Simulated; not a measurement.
## NbC (Niobocarbide, Fm-3m): heat capacity C_V against temperature, fitted and tested on a withheld row

System: NbC (Niobocarbide, Fm-3m), 1 Nb and 1 C in the cell. Cell as run: a = 3.146, b = 3.146, c = 3.146 Å, angles 60.0, 60.0, 60.0°, 2 atoms. From the study “Lattice dynamics of NbC (Niobocarbide, Fm-3m)”.

Method: DFT PBEsol, scalar-relativistic, plane waves, PAW. Settings shared by all rows: cutoff 420 eV, 16×16×16 k-mesh, 4×4×4 q-mesh, Methfessel-Paxton occupations, smearing width 0.15 eV. The phonon runs are without spin polarisation, although the cell has an odd electron count. These are harmonic frequencies at zero temperature: anharmonic shifts, linewidths and thermal expansion are left out.

Harmonic thermodynamic functions per atom, from the density of states. Interpolated from a 4×4×4 q mesh.

Computed values, one withheld:

```
temperature (K)  heat capacity C_V (J/mol-atom/K)
              0                              0.00
             50                              1.99
            100                              7.30
            200                             14.10
            300                             18.36
            400                             20.72
            500                             22.05
            600                             22.86
            700                                 ?
            800                             23.73
            900                             23.97
           1000                             24.15
```

**Question.** Choose a law, fit it, and give the withheld heat capacity C_V (temperature = 700 K).

**Law.** At high temperature the harmonic heat capacity approaches 3R as C_V = 3R (1 − Θ²/20T²), a straight line in 1/T², with Θ the second-moment Debye temperature. Only rows above 0.85 × 3R are used. In symbols, C_V = c0 + c1 (10⁴/T²), with heat capacity C_V in J/mol-atom/K.

**Fit.** Least squares on 5 rows: the means are 0.0211498 for 10⁴/T² and 23.352 for the value; the sums about the means are Sxx = 6.3161e-4 and Sxy = -0.0442307. So c1 = Sxy/Sxx = -70.0283 and c0 = 23.352 − c1 × 0.0211498 = 24.8331.

| temperature (K) | 10⁴/T² | computed | fit | computed − fit |
| --- | --- | --- | --- | --- |
| 500 | 0.04 | 22.05 | 22.032 | 0.018 |
| 600 | 0.027778 | 22.86 | 22.888 | -0.028 |
| 800 | 0.015625 | 23.73 | 23.739 | -0.009 |
| 900 | 0.012346 | 23.97 | 23.969 | 0.001 |
| 1000 | 0.01 | 24.15 | 24.133 | 0.017 |

The intercept, 24.83, stands against 3R = 24.94 J/(mol K). From the slope, Θ = √(−20 × 10⁴ c1 / c0) = 751 K. The 1/T⁴ term that the line leaves out flattens the slope, so this Θ is somewhat low.

**Prediction.** At temperature = 700 K, 10⁴/T² = 0.020408, so the law predicts 23.404 J/mol-atom/K. The computed value is 23.38 J/mol-atom/K, 0.024 below the prediction (0.1 % of it). The row lies between fitted rows, so this is an interpolation. The miss is 1.4 times the rms residual of the fit, 0.017.

The run (DFPT phonons, PBEsol, NbC, 2 atoms, k-mesh 16×16×16, cutoff 420 eV, q-mesh 4×4×4) took 3.6 min on 4 threads of Arm Neoverse V2, shared host.

[Logs are printed without paths, hosts, clocks, repeated set-up lines and the standing remarks that a program may print on its own settings, such as how far it seeks lower states.]

[Hosts, paths, dates, database ids (printed as entryN), source tags and the programs' standing remarks are cut or masked in the printed files.]
